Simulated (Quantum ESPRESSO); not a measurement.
# The (001) face of hcp Tl (6-atom slab): surface electronic structure, part 5 of 7

How far below the vacuum do the levels of the (001) face of hcp Tl (6-atom slab) lie, and where along the normal do they sit? Spin–orbit coupling is left out of the bands unless a step names it.

Quantum ESPRESSO 7.5; DFT, PBEsol, plane waves, ultrasoft GBRV pseudopotentials, scalar-relativistic.

So far. Step 2 (The crystal that the slab is cut from: self-consistent …): The run ends at a pressure of -1.67 GPa. Step 4 (Projected DOS and spectra): At the Fermi level the DOS is 0.90 states/eV a cell, and on the broadened curves Tl 6p holds 74 % of the total there.

### 6. Self-consistent run

The self-consistent run comes first.

scf.in reads:

```
&control
  calculation = 'scf'
  prefix = 'pes'
  outdir = './tmp'
  pseudo_dir = './pp'
  tprnfor = .true.
/
&system
  ibrav = 0
  nat = 6
  ntyp = 1
  ecutwfc = 40.0
  ecutrho = 200.0
  occupations = 'smearing'
  nbnd = 50
  smearing = 'fd'
  degauss = 0.00367
/
&electrons
  conv_thr = 3.6e-08
  mixing_beta = 0.3
  electron_maxstep = 120
  mixing_mode = 'local-TF'
/
ATOMIC_SPECIES
Tl 204.3800 tl_pbesol_v1.2.uspp.F.UPF
CELL_PARAMETERS angstrom
 3.455999730 0.000000000 0.000000000
 -1.727999860 2.992982160 0.000000000
 0.000000000 0.000000000 29.812497350
ATOMIC_POSITIONS crystal
Tl 0.333333330 0.666666670 0.731630930
Tl 0.666666670 0.333333330 0.638543580
Tl 0.333333330 0.666666670 0.546331240
Tl 0.666666670 0.333333330 0.453668760
Tl 0.333333330 0.666666670 0.361456420
Tl 0.666666670 0.333333330 0.268369070
K_POINTS automatic
12 12 1 0 0 0
```

Command:

```console
> OMP_NUM_THREADS=1 mpirun -n 4 pw.x -nk 4 -in scf.in > scf.out
```

What it wrote:

```text
[banner, memory and clock lines left out]
Program PWSCF v.7.5 starts

          URL

     Message from routine setup:
     using ibrav=0 with symmetry is DISCOURAGED, use correct ibrav instead

     G-vector sticks info

     bravais-lattice index     =            0
     lattice parameter (alat)  =       6.5309  a.u.
     unit-cell volume          =    2081.0034 (a.u.)^3
     number of atoms/cell      =            6
     number of atomic types    =            1
     number of electrons       =        78.00
     number of Kohn-Sham states=           50
     kinetic-energy cutoff     =      40.0000  Ry
     charge density cutoff     =     200.0000  Ry
     scf convergence threshold =      3.6E-08
     mixing beta               =       0.3000
     number of iterations used =            8  local-TF  mixing
     Exchange-correlation= SLA  PW   PSX  PSC
                           (   1   4  10   8   0   0   0)

     celldm(1)=   6.530893  celldm(2)=   0.000000  celldm(3)=   0.000000
     celldm(4)=   0.000000  celldm(5)=   0.000000  celldm(6)=   0.000000

     crystal axes: (cart. coord. in units of alat)
               a(1) = (   1.000000   0.000000   0.000000 )
               a(2) = (  -0.500000   0.866025   0.000000 )
               a(3) = (   0.000000   0.000000   8.626302 )

     reciprocal axes: (cart. coord. in units 2 pi/alat)
               b(1) = (  1.000000  0.577351 -0.000000 )
               b(2) = (  0.000000  1.154701  0.000000 )
               b(3) = (  0.000000 -0.000000  0.115925 )

     PseudoPot. # 1 for Tl read from file:
     ./pp/tl_pbesol_v1.2.uspp.F.UPF
     Pseudo is Ultrasoft + core correction, Zval = 13.0
     Generated by new atomic code, or converted to UPF format
     Using radial grid of  899 points,  6 beta functions with:
                l(1) =   0
                l(2) =   0
                l(3) =   1
                l(4) =   1
                l(5) =   2
                l(6) =   2
     Q(r) pseudized with  6 coefficients,  rinner =    1.100   1.100   1.100
                                                       1.100   1.100

     atomic species   valence    mass     pseudopotential
     Tl               13.00   204.38000     Tl( 1.00)

     12 Sym. Ops., with inversion, found

   Cartesian axes

     site n.     atom                  positions (alat units)
         1        Tl     tau(   1) = (  -0.0000000   0.5773500   6.3112693  )
         2        Tl     tau(   2) = (   0.5000000   0.2886750   5.5082698  )
         3        Tl     tau(   3) = (  -0.0000000   0.5773500   4.7128183  )
         4        Tl     tau(   4) = (   0.5000000   0.2886750   3.9134837  )
         5        Tl     tau(   5) = (  -0.0000000   0.5773500   3.1180322  )
         6        Tl     tau(   6) = (   0.5000000   0.2886750   2.3150326  )

     number of k points=    19  Fermi-Dirac smearing, width (Ry)=  0.0037
                       cart. coord. in units 2pi/alat
        k(    1) = (   0.0000000   0.0000000   0.0000000), wk =   0.0138889
        k(    2) = (   0.0000000   0.0962251   0.0000000), wk =   0.0833333
        k(    3) = (   0.0000000   0.1924502   0.0000000), wk =   0.0833333
        k(    4) = (   0.0000000   0.2886753   0.0000000), wk =   0.0833333
        k(    5) = (   0.0000000   0.3849004   0.0000000), wk =   0.0833333
        k(    6) = (   0.0000000   0.4811254   0.0000000), wk =   0.0833333
        k(    7) = (   0.0000000  -0.5773505   0.0000000), wk =   0.0416667
        k(    8) = (   0.0833333   0.1443376   0.0000000), wk =   0.0833333
        k(    9) = (   0.0833333   0.2405627   0.0000000), wk =   0.1666667
        k(   10) = (   0.0833333   0.3367878   0.0000000), wk =   0.1666667
        k(   11) = (   0.0833333   0.4330129   0.0000000), wk =   0.1666667
        k(   12) = (   0.0833333   0.5292380   0.0000000), wk =   0.1666667
        k(   13) = (   0.1666667   0.2886753   0.0000000), wk =   0.0833333
        k(   14) = (   0.1666667   0.3849004   0.0000000), wk =   0.1666667
        k(   15) = (   0.1666667   0.4811254   0.0000000), wk =   0.1666667
        k(   16) = (   0.1666667   0.5773505   0.0000000), wk =   0.0833333
        k(   17) = (   0.2500000   0.4330129   0.0000000), wk =   0.0833333
        k(   18) = (   0.2500000   0.5292380   0.0000000), wk =   0.1666667
        k(   19) = (   0.3333333   0.5773505   0.0000000), wk =   0.0277778

     Dense  grid:    99487 G-vectors     FFT dimensions: (  30,  30, 256)

     Smooth grid:    71009 G-vectors     FFT dimensions: (  27,  27, 240)

     Check: negative core charge=   -0.000006

     Initial potential from superposition of free atoms

     starting charge      77.9736, renormalised to      78.0000

     negative rho (up, down):  2.948E-01 0.000E+00
     Starting wfcs are   54 randomized atomic wfcs

     per-process dynamical memory:   102.7 Mb

     Self-consistent Calculation

     iteration #  1     ecut=    40.00 Ry     beta= 0.30
     Davidson diagonalization with overlap
     ethr =  1.00E-02,  avg # of iterations =  3.9

     Threshold (ethr) on eigenvalues was too large:
     Diagonalizing with lowered threshold

     Davidson diagonalization with overlap
     ethr =  1.96E-04,  avg # of iterations =  7.8

     negative rho (up, down):  2.939E-01 0.000E+00

     total energy              =    -868.23547535 Ry
     estimated scf accuracy    <       0.16090084 Ry

     iteration #  2     ecut=    40.00 Ry     beta= 0.30
     Davidson diagonalization with overlap
     ethr =  2.06E-04,  avg # of iterations =  1.2

     negative rho (up, down):  2.969E-01 0.000E+00

     total energy              =    -868.21816747 Ry
     estimated scf accuracy    <       0.11165414 Ry

     iteration #  3     ecut=    40.00 Ry     beta= 0.30
     Davidson diagonalization with overlap
     ethr =  1.43E-04,  avg # of iterations =  2.4

     negative rho (up, down):  2.994E-01 0.000E+00

     total energy              =    -868.22581415 Ry
     estimated scf accuracy    <       0.00526569 Ry

     iteration #  4     ecut=    40.00 Ry     beta= 0.30
     Davidson diagonalization with overlap
     ethr =  6.75E-06,  avg # of iterations =  9.9

     negative rho (up, down):  3.018E-01 0.000E+00

     total energy              =    -868.22680802 Ry
     estimated scf accuracy    <       0.00344783 Ry

     iteration #  5     ecut=    40.00 Ry     beta= 0.30
     Davidson diagonalization with overlap
     ethr =  4.42E-06,  avg # of iterations =  2.4

     negative rho (up, down):  3.042E-01 0.000E+00

     total energy              =    -868.22637735 Ry
     estimated scf accuracy    <       0.00232444 Ry

     iteration #  6     ecut=    40.00 Ry     beta= 0.30
     Davidson diagonalization with overlap
     ethr =  2.98E-06,  avg # of iterations =  7.6

     negative rho (up, down):  2.964E-01 0.000E+00

     total energy              =    -868.22635499 Ry
     estimated scf accuracy    <       0.00116745 Ry

     iteration #  7     ecut=    40.00 Ry     beta= 0.30
     Davidson diagonalization with overlap
     ethr =  1.50E-06,  avg # of iterations =  3.6

     negative rho (up, down):  2.968E-01 0.000E+00

     total energy              =    -868.22622294 Ry
     estimated scf accuracy    <       0.00168555 Ry

     iteration #  8     ecut=    40.00 Ry     beta= 0.30
     Davidson diagonalization with overlap
     ethr =  1.50E-06,  avg # of iterations =  4.2

     negative rho (up, down):  3.022E-01 0.000E+00

     total energy              =    -868.22632071 Ry
     estimated scf accuracy    <       0.00026044 Ry

     iteration #  9     ecut=    40.00 Ry     beta= 0.30
     Davidson diagonalization with overlap
     ethr =  3.34E-07,  avg # of iterations =  3.2

     negative rho (up, down):  3.033E-01 0.000E+00

     total energy              =    -868.22638589 Ry
     estimated scf accuracy    <       0.00011123 Ry

     iteration # 10     ecut=    40.00 Ry     beta= 0.30
     Davidson diagonalization with overlap
     ethr =  1.43E-07,  avg # of iterations =  3.5

     negative rho (up, down):  3.007E-01 0.000E+00

     total energy              =    -868.22642680 Ry
     estimated scf accuracy    <       0.00003051 Ry

     iteration # 11     ecut=    40.00 Ry     beta= 0.30
     Davidson diagonalization with overlap
     ethr =  3.91E-08,  avg # of iterations =  3.2

     negative rho (up, down):  3.009E-01 0.000E+00

     total energy              =    -868.22642831 Ry
     estimated scf accuracy    <       0.00000812 Ry

     iteration # 12     ecut=    40.00 Ry     beta= 0.30
     Davidson diagonalization with overlap
     ethr =  1.04E-08,  avg # of iterations =  2.0

     negative rho (up, down):  3.011E-01 0.000E+00

     total energy              =    -868.22642949 Ry
     estimated scf accuracy    <       0.00000145 Ry

     iteration # 13     ecut=    40.00 Ry     beta= 0.30
     Davidson diagonalization with overlap
     ethr =  1.86E-09,  avg # of iterations =  5.7

     negative rho (up, down):  3.011E-01 0.000E+00

     total energy              =    -868.22643034 Ry
     estimated scf accuracy    <       0.00000014 Ry

     iteration # 14     ecut=    40.00 Ry     beta= 0.30
     Davidson diagonalization with overlap
     ethr =  1.85E-10,  avg # of iterations =  4.5

     negative rho (up, down):  3.011E-01 0.000E+00

     End of self-consistent calculation

          k = 0.0000 0.0000 0.0000 (  9005 PWs)   bands (ev):

    -7.5138  -7.5026  -7.4393  -7.3773  -7.3200  -7.3200  -7.3166  -7.3166
    -7.3129  -7.2865  -7.2865  -7.2697  -7.2697  -7.2684  -7.2545  -7.2545
    -7.2106  -7.2106  -7.1247  -7.1247  -7.0805  -7.0805  -6.9980  -6.9980
    -6.9205  -6.9205  -6.8486  -6.8486  -6.7957  -6.7957  -5.7116  -5.3380
    -4.6760  -3.7792  -2.6484  -1.4680   1.8665   3.2703   5.0804   6.7916
     7.3136   8.2108   8.3788  10.1718  10.1947  12.3128  12.3129  12.3940
    12.6045  12.6045

          k = 0.0000 0.0962 0.0000 (  8987 PWs)   bands (ev):

    -7.4908  -7.4807  -7.4206  -7.3651  -7.3326  -7.3299  -7.2984  -7.2942
    -7.2926  -7.2901  -7.2869  -7.2623  -7.2574  -7.2445  -7.2411  -7.2281
    -7.2132  -7.1832  -7.1411  -7.1344  -7.0903  -7.0832  -7.0145  -6.9999
    -6.9444  -6.9209  -6.8766  -6.8468  -6.8253  -6.7914  -5.5784  -5.2030
    -4.5425  -3.6511  -2.5318  -1.3704   2.0275   3.4025   5.1880   6.8881
     7.4279   8.3133   8.4813  10.2579  10.2640  10.8428  11.1664  11.7142
    11.7183  12.0564

          k = 0.0000 0.1925 0.0000 (  8941 PWs)   bands (ev):

    -7.4663  -7.4598  -7.4124  -7.3700  -7.3397  -7.3354  -7.3087  -7.2887
    -7.2682  -7.2504  -7.2334  -7.2332  -7.2280  -7.2175  -7.2020  -7.1861
    -7.1819  -7.1561  -7.1488  -7.1065  -7.0856  -7.0720  -7.0314  -6.9972
    -6.9837  -6.9353  -6.9196  -6.8944  -6.8425  -6.7813  -5.1726  -4.7972
[...]
10.6815  10.8673

          k = 0.0000 0.2887 0.0000 (  8913 PWs)   bands (ev):

[...]
9.5158   9.6999

          k = 0.0000 0.3849 0.0000 (  8860 PWs)   bands (ev):

[...]
9.3601   9.9939

          k = 0.0000 0.4811 0.0000 (  8840 PWs)   bands (ev):

[...]
9.5923   9.6457

          k = 0.0000-0.5774 0.0000 (  8838 PWs)   bands (ev):

[...]
9.4262   9.4659

          k = 0.0833 0.1443 0.0000 (  8949 PWs)   bands (ev):

[...]
10.4324  10.6409

          k = 0.0833 0.2406 0.0000 (  8913 PWs)   bands (ev):

[...]
9.3704  10.2401

          k = 0.0833 0.3368 0.0000 (  8896 PWs)   bands (ev):

[...]
9.0988   9.3780

          k = 0.0833 0.4330 0.0000 (  8877 PWs)   bands (ev):

[...]
9.2573   9.5540

          k = 0.0833 0.5292 0.0000 (  8847 PWs)   bands (ev):

[...]
8.7300   9.0721

          k = 0.1667 0.2887 0.0000 (  8923 PWs)   bands (ev):

[...]
8.8947   9.3319

          k = 0.1667 0.3849 0.0000 (  8886 PWs)   bands (ev):

[...]
8.3741   9.1053

          k = 0.1667 0.4811 0.0000 (  8874 PWs)   bands (ev):

[...]
8.3659   8.8065

          k = 0.1667 0.5774 0.0000 (  8856 PWs)   bands (ev):

[...]
8.1701   8.8675

          k = 0.2500 0.4330 0.0000 (  8897 PWs)   bands (ev):

[...]
7.5361   8.4430

          k = 0.2500 0.5292 0.0000 (  8875 PWs)   bands (ev):

[...]
-0.3565   0.0454   0.1640   0.2052   3.0984   3.1575   3.3565   3.5904
     4.0918   4.6006   5.0427   5.1602   5.8173   5.8410   6.6470   6.9271
     7.6176   8.0251

          k = 0.3333 0.5774 0.0000 (  8832 PWs)   bands (ev):

    -7.5023  -7.4353  -7.4191  -7.4191  -7.3759  -7.3759  -7.3024  -7.2873
    -7.2873  -7.1953  -7.1953  -7.1645  -7.1541  -7.1448  -7.1442  -7.1442
    -7.1146  -7.0991  -7.0991  -7.0489  -7.0225  -6.9881  -6.9525  -6.9402
    -6.9402  -6.8246  -6.8246  -6.8192  -6.7855  -6.7855  -0.2935  -0.2935
    -0.0919  -0.0919   0.1202   0.1202   3.0442   3.4483   3.5907   3.5907
     4.0984   4.3743   4.3743   4.9078   5.4344   5.4344   5.8215   6.6583
     7.7308   7.7308

     the Fermi energy is     4.2471 ev

!    total energy              =    -868.22643039 Ry
     estimated scf accuracy    <       0.00000002 Ry
     smearing contrib. (-TS)   =      -0.00182228 Ry
     internal energy E=F+TS    =    -868.22460811 Ry

     The total energy is F=E-TS. E is the sum of the following terms:
     one-electron contribution =   -4053.96044851 Ry
     hartree contribution      =    2076.08548425 Ry
     xc contribution           =    -370.63665997 Ry
     ewald contribution        =    1480.28701612 Ry

     convergence has been achieved in  14 iterations

     negative rho (up, down):  3.011E-01 0.000E+00

     Forces acting on atoms (cartesian axes, Ry/au):

     atom    1 type  1   force =     0.00000000    0.00000000   -0.00055679
     atom    2 type  1   force =    -0.00000000    0.00000000   -0.00105916
     atom    3 type  1   force =     0.00000000    0.00000000    0.00149994
     atom    4 type  1   force =     0.00000000   -0.00000000   -0.00149994
     atom    5 type  1   force =     0.00000000   -0.00000000    0.00105916
     atom    6 type  1   force =    -0.00000000   -0.00000000    0.00055679

     Total force =     0.002714     Total SCF correction =     0.000211

     XML data file, charge density, pseudopotentials, collected wavefunctions

                                        0.00s GPU  (     496 calls)
```

The job ended after 3.5 min (4 MPI ranks of Intel Xeon at 2.50GHz (Skylake/Cascade Lake), shared host; 14 min of CPU time).

### 7. Planar potential and vacuum level

pp.x writes the bare plus Hartree potential and average.x takes its planar mean, whose flat part in the vacuum is the vacuum level.

pp.in reads:

```
&inputpp
  prefix = 'pes'
  outdir = './tmp'
  filplot = 'v.dat'
  plot_num = 11
/
```

average.in reads:

```
1
v.dat
1.0
400
3
3.779
```

Command:

```console
> OMP_NUM_THREADS=1 pp.x -in pp.in > pp.out
> OMP_NUM_THREADS=1 average.x < average.in > average.out
```

What it wrote:

```text
[banner, memory and clock lines left out]
Program POST-PROC v.7.5 starts

          URL

     ./tmp/pes.save/

     IMPORTANT: XC functional enforced from input :
     Exchange-correlation= PBESOL
                           (   1   4  10   8   0   0   0)
     Any further DFT definition will be discarded
     Please, verify this is what you really want

     G-vector sticks info

     Check: negative core charge=   -0.000006

     negative rho (up, down):  3.011E-01 0.000E+00

     Calling punch_plot, plot_num =  11
     Writing data to file  v.dat
     Message from routine chdens:
     namelist plot not found or invalid, exiting
```

Elapsed: 4.4 s, on 1 MPI rank.

This step gave:

| Property | Result |
| --- | --- |
| work function, upper face | 3.743 eV |
| work function, lower face | 3.743 eV |

The planar mean, electrostatic potential oscillates, so the rows of the table below give means over windows of 2.76 Å about each position, cut where the curve ends. Its maxima inside the range that stand out by 2 % of the span (Å: eV): 9.4: 1.40, 12.1: 1.47, 14.9: 1.50, 17.7: 1.47, 20.4: 1.40. Its minima: 8.0: -13.8, 10.8: -13.8, 13.5: -13.8, 16.3: -13.8, 19.0: -13.8, 21.8: -13.8.

From the Fermi level. Planar mean, electrostatic potential against z; means over each step:

```
z (Å)  planar mean, electrostatic potential (eV)
 1.38                                       3.74
 4.14                                       3.73
 6.90                                      -2.77
 9.66                                      -5.56
12.42                                      -5.63
15.18                                      -5.55
17.94                                      -5.62
20.70                                      -5.58
23.46                                      0.597
26.22                                       3.74
28.98                                       3.74
```

(Part 5 of 7 ends here.)

[Logs are printed without paths, hosts, clocks, repeated set-up lines and the standing remarks that a program may print on its own settings, such as how far it seeks lower states.]

[Hosts, paths, dates, database ids (printed as entryN), source tags and the programs' standing remarks are cut or masked in the printed files.]

[Maps of the electrostatic potential energy from the unnamed code leave out the sawtooth potential of an applied field or a dipole correction, so their vacuum need not be flat; work functions include it.]
